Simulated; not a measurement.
# ZrO2 (Fm-3m): refractive index against wavelength

The refractive index of ZrO2 (Fm-3m) below the direct gap (3.84 eV on the mesh) is read from one computed spectrum, n = √(Re ε).

Cell: a, b, c = 3.585, 3.585, 3.585 Å (primitive vectors), 3 atoms.

Method: PBE, independent particles, k-mesh 12×12×12 with interpolation inside its cells, Gaussian parameter 0.1 eV.

Launch of the response step: `dft run input.yaml --threads 4 --pin off --max-ram 8192MiB --backend cpu --events-out ev --progress --plain --runs-dir out`. The run took 5 s, on 4 threads of AMD EPYC 9R14 (Zen 4), on a shared host.

```tsv
wavelength (nm)	photon energy E (eV)	n
1310	0.946	2.4465
1064	1.165	2.4558
850	1.459	2.4717
700	1.771	2.4938
633	1.959	2.5098
532	2.331	2.5494
450	2.755	?
```

In the single-oscillator model n² − 1 = E₀E_d/(E₀² − E²), so 1/(n² − 1) = E₀/E_d − E²/(E₀E_d) is linear in E².

Working, on the rows shown:

| x = E² (eV²) | y = 1/(n² − 1) |
| --- | --- |
| 0.895757 | 0.200587 |
| 1.35784 | 0.198769 |
| 2.12762 | 0.195721 |
| 3.13716 | 0.191606 |
| 3.83641 | 0.188711 |
| 5.43137 | 0.181837 |

Means: x̄ = 2.7977, ȳ = 0.19287. Σ(x − x̄)(y − ȳ) = -0.05889, Σ(x − x̄)² = 14.27. Slope = -0.05889 / 14.27 = -0.004127; intercept = ȳ − slope · x̄ = 0.20442. Turned back into n, the line misses the rows shown by at most 0.00099.

Problem. Predict the last column of the withheld row from the fit.

Solution. At x = 7.5912 the line gives y = 0.17309, that is 2.6033. The run gave 2.6112, so the extrapolation is off by 0.0079, 5 % of the range in the table.

Refitted with all rows, the slope is -0.004274 and the intercept 0.20476. These give E₀ = √(intercept/−slope) = 6.92 eV and E_d = E₀/intercept = 33.8 eV; E₀ is 1.8 times the direct gap. The electronic limit at long wavelengths, without lattice vibrations, is n = √(1 + 1/intercept) = 2.426. The cell comes from an older database entry, whose edges can be off by a per cent or so. Excitons are left out and so are local fields; PBE gaps are as a rule too small. Spin-orbit coupling is left out.

[Logs are printed without paths, hosts, clocks, repeated set-up lines and the standing remarks that a program may print on its own settings, such as how far it seeks lower states.]
